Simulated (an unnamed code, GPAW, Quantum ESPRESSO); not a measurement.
# Monolayer H-WS2: surface electronic structure, part 2 of 7

Aim: the bands that angle-resolved photoemission would see on monolayer H-WS2, and the vacuum level.

From the literature, measured:
- Spin–orbit splitting, valence band splitting at K: 0.42 eV (k-resolved PEEM (microARPES), EDC fits; transferred single layer on hBN flake, annealed in UHV). “Imaging microscopic electronic contrasts at the interface of single-layer WS2 with oxide and boron nitride substrates”, 2019, arxiv:1903.10400.
- Band energy, valence band maximum at K above the local valence band maximum at Gamma: 0.2 eV (k-resolved PEEM (microARPES), EDC fits; transferred single layer; same offset found on SiO2, TiO2 and hBN; one value quoted for all three substrates (hBN, SiO2, TiO2); bands strongly broadened on the oxides). “Imaging microscopic electronic contrasts at the interface of single-layer WS2 with oxide and boron nitride substrates”, 2019, arxiv:1903.10400.
- Spin–orbit splitting, valence band maximum at K, twist angle 43 deg: 430 meV (nano-ARPES; CVD monolayer flake 2 transferred onto epitaxial graphene; 70 K; Transferred flake on graphene, tensile strain inferred from DFT comparison; splitting varies with twist angle). “Strain and Spin-Orbit Coupling Engineering in Twisted WS2/Graphene Heterobilayer”, 2021, pmc:8625993.

unnamed code, Quantum ESPRESSO 7.5 and GPAW 26.7.0; DFT, PBEsol, plane-wave PAW, default files, scalar-relativistic (the session's first sound run).

So far: Set-up; Bands by layer.

## (2) Bands by layer (continued)

Shapes are the site's partial DOS without matrix elements, which overweights lines from ligand s bands. Emission peaks, by row:

```tsv
line	energy (eV)	height (%)
S K-beta	-5.566	60.33
S K-beta	-3.516	83.64
S K-beta	-2.016	100
S K-beta, E along x	-5.566	67.16
S K-beta, E along x	-3.466	88.6
S K-beta, E along x	-2.016	84.53
S K-beta, E along y	-5.566	67.16
S K-beta, E along y	-3.466	88.6
S K-beta, E along y	-2.016	84.53
S K-beta, E along z	-4.366	95.87
S K-beta, E along z	-1.966	131.2
S L2,3	-12.67	100
S L2,3	-4.466	13.51
S L2,3	-2.116	6.275
W L-beta5	-2.766	100
```

The spectra weight each projected shell by its atomic cross section (Dirac–Hartree–Slater) and angular factor, for unpolarised light with the analyser at 45° from the beam. Broadening, on top of any smearing of the DOS itself: a Gaussian of 0.3 eV and a Lorentzian of 0.2 eV plus 0.05 times the binding energy (full widths), Fermi edge at 300 K. Each atom is damped by exp[−depth/(λ cos θ)], θ = 60° from the normal, λ from the universal curve. Curves are cut 10 eV under the photon energy, above any shell that the free atom's threshold puts out of reach, or at the lower edge of the window: 11.2 eV at 21.2 eV, 16.8 eV at 60 eV, 16.8 eV at 1486.7 eV and 16.8 eV at 8047.8 eV. A star in tables and legends marks shells that hold the states left over by the projection (1.3 % of the filled ones), a stand-in for orbitals that the files don't project on. Dipole terms alone, which is rough above 3 keV; no background, satellites or final-state effects.

How the area divides among the shells (%):

```tsv
shell	21.2 eV	60 eV	1486.7 eV	8047.8 eV
S 3s	0.0	13.8	24.5	29.0
S 3p	23.2	36.7	17.7	5.0
W 6s	0.0	0.2	1.1	4.2
W 5d	76.5	49.3	56.5	61.0
```

Regions along c: top from 10.2 to 14.6 Å, middle from 8.5 to 9.7 Å.

States with weight above 0.08 nearest the zero at K of the zone, within the window kept, -6.7 to 5.0 eV (levels that the program groups as degenerate share a row):

```tsv
E (eV)	weight, total	weight, top	weight, middle
-6.00	1.00	0.24	0.18
-5.53	1.00	0.31	0.07
-4.65	1.00	0.27	0.20
-3.91	1.00	0.26	0.34
-3.36	1.00	0.39	0.04
-2.46	1.00	0.30	0.17
0.00	1.00	0.11	0.66
2.03	1.00	0.04	0.63
3.25	1.00	0.27	0.31
4.20	1.00	0.14	0.58
```

States with weight above 0.08 nearest the zero at Γ of the zone, within the window kept, -6.7 to 5.0 eV (levels that the program groups as degenerate share a row):

```tsv
E (eV)	weight, total	weight, top	weight, middle
-6.58	1.00	0.23	0.41
-2.82	2.00	0.23	1.08
-2.26	1.00	0.31	0.08
-1.52	2.00	0.39	0.53
-0.21	1.00	0.21	0.28
3.04	2.00	0.51	0.51
3.20	2.00	0.60	0.61
```

States with weight above 0.08 nearest the zero at M of the zone, within the window kept, -6.7 to 5.0 eV (levels that the program groups as degenerate share a row):

```tsv
E (eV)	weight, total	weight, top	weight, middle
-5.37	1.00	0.34	0.09
-4.55	1.00	0.23	0.37
-3.43	1.00	0.21	0.23
-2.23	1.00	0.32	0.13
-1.13	1.00	0.34	0.10
-0.98	1.00	0.17	0.41
3.10	1.00	0.03	0.83
3.48	1.00	0.12	0.51
4.07	1.00	0.21	0.26
4.89	1.00	0.26	0.32
```

The largest force component on a free atom is 0.057 eV/Å, a little over the usual target of 0.03 eV/Å.

## (3) With spin–orbit coupling

This step: DFT, PBEsol, plane-wave PAW, default files, with spin-orbit coupling (unnamed code).

Spin–orbit coupling splits and shifts levels of heavy atoms, so the bands are solved again with spinors.

Contents of input.yaml:

```yaml
crystal:
  lattice:
    - [3.1241534127, 0.0, 0.0]
    - [-1.5620767064, 2.7055962208, 0.0]
    - [0.0, 0.0, 18.130357]
  atoms:
    - { symbol: S, position: [0.0, 0.0, 0.5863991972] }
    - { symbol: W, position: [0.6666666667, 0.3333333333, 0.4996328051] }
    - { symbol: S, position: [0.0, 0.0, 0.4129311637] }
kpoints:
  mp_grid: { grid: [12, 12, 1] }
  band_path:
    path:
      - [0.3333333333333, 0.3333333333333, 0.0]
      - [0.0, 0.0, 0.0]
      - [0.5, 0.0, 0.0]
      - [0.3333333333333, 0.3333333333333, 0.0]
    npoints: 20
scf:
  occupations: { method: fermi_dirac, width: 0.02 }
  n_extra_bands: 16
hamiltonian:
  xc: pbesol
  pseudopotentials: { kind: paw_fr }
output:
  forces: true
  write_potential: true
  volumetric_format: []
  fatbands: true
magnetization:
  noncollinear: true
  spin_orbit: true
```

On the command line:

```
dft run input.yaml --threads 8 --pin off --max-ram 14336MiB --backend cpu --events-out ev --progress --plain --runs-dir out
```

Numbers of over 12 decimals in the logs are rounded to 6 here.

The log of the run:

```text
[...]
non-collinear run that drives no moment, with spin-orbit: no starting moment large enough to seed its density (crystal.atoms[].spin), no starting occupations that ask for one, no magnetisation constraint and no magnetic field, so the semilocal B_xc is pinned to zero
Crystal: 3 atoms, lattice volume = 153.250 Å³
Basis set: ecut = 420 eV, 2989 PW (Γ), exchange–correlation on 48×48×250 points (8 copies of the dense FFT grid, shifted against one another)
Bands: 42, of which v1, the nominal top of the filled ones, is band 26 counted from 1 (25 counted from 0)
Symmetry: 6 space group operations + 6 with time reversal
[...]
k-points: 19 of 144 (time reversal used)
Projection manifold: j_resolved (fully-relativistic pseudo-atomic orbitals)
[...]
SCF iter   1: F=—  HF=-12053.594364 eV  |F-HF|=—  |Δ(HF+E_count)|=         —  Δρ=2.63e-2  dr2=1.27e0  dr2_m=0.00e0 (ungated)  ethr=3.10e-3  |M|=0.00e0 ∫|m|=0.00e0 μB  |m|>n=0.0e0 m-floor=0.0e0 τ_xc=0.0e0  β_m=0.30  ⟨swp⟩=12.3  Hψ=5820  notcnv=0  defer=54
[...]
SCF iter  11: F=-12053.168104 eV  HF=-12053.168104 eV  |F-HF|=1.45e-8  |Δ(HF+E_count)|=   1.35e-8  Δρ=1.58e-6  dr2=1.59e-8  dr2_m=0.00e0 (ungated)  ethr=3.85e-10  |M|=0.00e0 ∫|m|=0.00e0 μB  |m|>n=0.0e0 m-floor=0.0e0 τ_xc=0.0e0  ⟨swp⟩=24.8  Hψ=7677  notcnv=0
SCF 1 converged in 11 iterations: F = -12053.168104 eV  dr2 = 1.59e-8
[...]
NSCF: frozen V_eff on 61 k-points
SCF converged after 11 iterations
Magnetization: |M| = 0.0000 μB,  M = (+0.0000, +0.0000, +0.0000) μB
Absolute magnetization: 0.0000 μB (∫|m|)
  site 0: m = (+0.0000, +0.0000, +0.0000) μB, |m| = 0.0000 μB  (R = 0.99 Å)
  site 1: m = (+0.0000, +0.0000, +0.0000) μB, |m| = 0.0000 μB  (R = 0.99 Å)
  site 2: m = (+0.0000, +0.0000, +0.0000) μB, |m| = 0.0000 μB  (R = 0.99 Å)
Free energy (F): -12053.168104 eV
[...]
Internal energy: -12053.168104 eV  (E = F + TS)
E sigma→0 (E₀):  -12053.168104 eV
Fermi energy:    1.108362 eV
[...]
--- Forces (eV/Å), atoms counted from 1 ---
  atom   1  S      0.00000000     0.00000000     0.03199755
  atom   2  W     -0.00000000    -0.00000000     0.02002754
  atom   3  S      0.00000000     0.00000000    -0.05199611
  max |Σ_I F_I| component: 2.90e-5 eV/Å
--- Band table (eV; the first three rows and the last of 19) ---
  k-point 0: bands = [... 22 lower, -1.3218, -1.3218, -0.0921, -0.0921, 3.0494, 3.0494, 3.0992, 3.0992, ... 12 higher]
  k-point 1: bands = [... 22 lower, -1.2755, -1.2750, -0.1379, -0.1375, 2.8660, 2.8682, 3.0535, 3.0560, ... 12 higher]
  k-point 2: bands = [... 22 lower, -1.3255, -1.3251, -0.3717, -0.3713, 2.4184, 2.4204, 2.9460, 2.9470, ... 12 higher]
  k-point 18: bands = [... 22 lower, -2.4100, -2.3408, -0.1126, 0.2969, 2.0716, 2.1139, 3.3311, 3.3739, ... 12 higher]
```

The job ended after 15 s (8 threads of AMD EPYC 7B13 (Zen 3), shared host; peak memory 1.3 GiB; 1.8 min of CPU time).

Numbers from this step:

| Item | Value |
| --- | --- |
| free energy | -12053.1681 eV |
| Fermi energy | 1.108 eV |
| gap on the k-mesh | 1.645 eV |
| gap on the path | 1.645 eV |
| least direct gap on the path | 1.775 eV |
| valence top on path | 0 eV |
| ionisation potential, upper face | 5.500 eV |
| upper vacuum level less the lowest empty level (Kohn–Sham affinity) | 3.855 eV |
| ionisation potential, lower face | 5.500 eV |

Electronic bands along the path, in eV, zero at the valence-band maximum; v1 is the highest filled band, c1 the lowest empty one:

```tsv
point	v4	v3	v2	v1	c1	c2	c3	c4
K	-2.71	-2.64	-0.41	0.00	1.77	1.82	3.03	3.08
halfway	-1.60	-1.54	-1.21	-0.99	1.65	1.89	2.67	2.67
Γ	-1.62	-1.62	-0.39	-0.39	2.75	2.75	2.80	2.80
halfway	-1.89	-1.89	-1.15	-1.15	2.02	2.02	2.50	2.50
M	-1.44	-1.44	-1.09	-1.09	2.80	2.80	3.30	3.30
halfway	-2.44	-2.43	-0.81	-0.48	2.42	2.61	3.27	3.55
K	-2.71	-2.64	-0.41	0.00	1.77	1.82	3.03	3.08
```

Side by side:

```tsv
quantity	this run	base run	difference
ionisation potential, upper face (eV)	5.5003	5.7132	-0.213
upper vacuum level less the lowest empty level (Kohn–Sham affinity) (eV)	3.8553	3.7232	0.132
gap on the k-mesh (eV)	1.6449	1.9900	-0.345
```

The two runs differ clearly in the gap on the k-mesh: 1.64 eV against 1.99 eV.

(Continued in part 3 of 7.)

[Logs are printed without paths, hosts, clocks, repeated set-up lines and the standing remarks that a program may print on its own settings, such as how far it seeks lower states.]

[Hosts, paths, dates, database ids (printed as entryN), source tags and the programs' standing remarks are cut or masked in the printed files.]

[Maps of the electrostatic potential energy from the unnamed code leave out the sawtooth potential of an applied field or a dipole correction, so their vacuum need not be flat; work functions include it.]
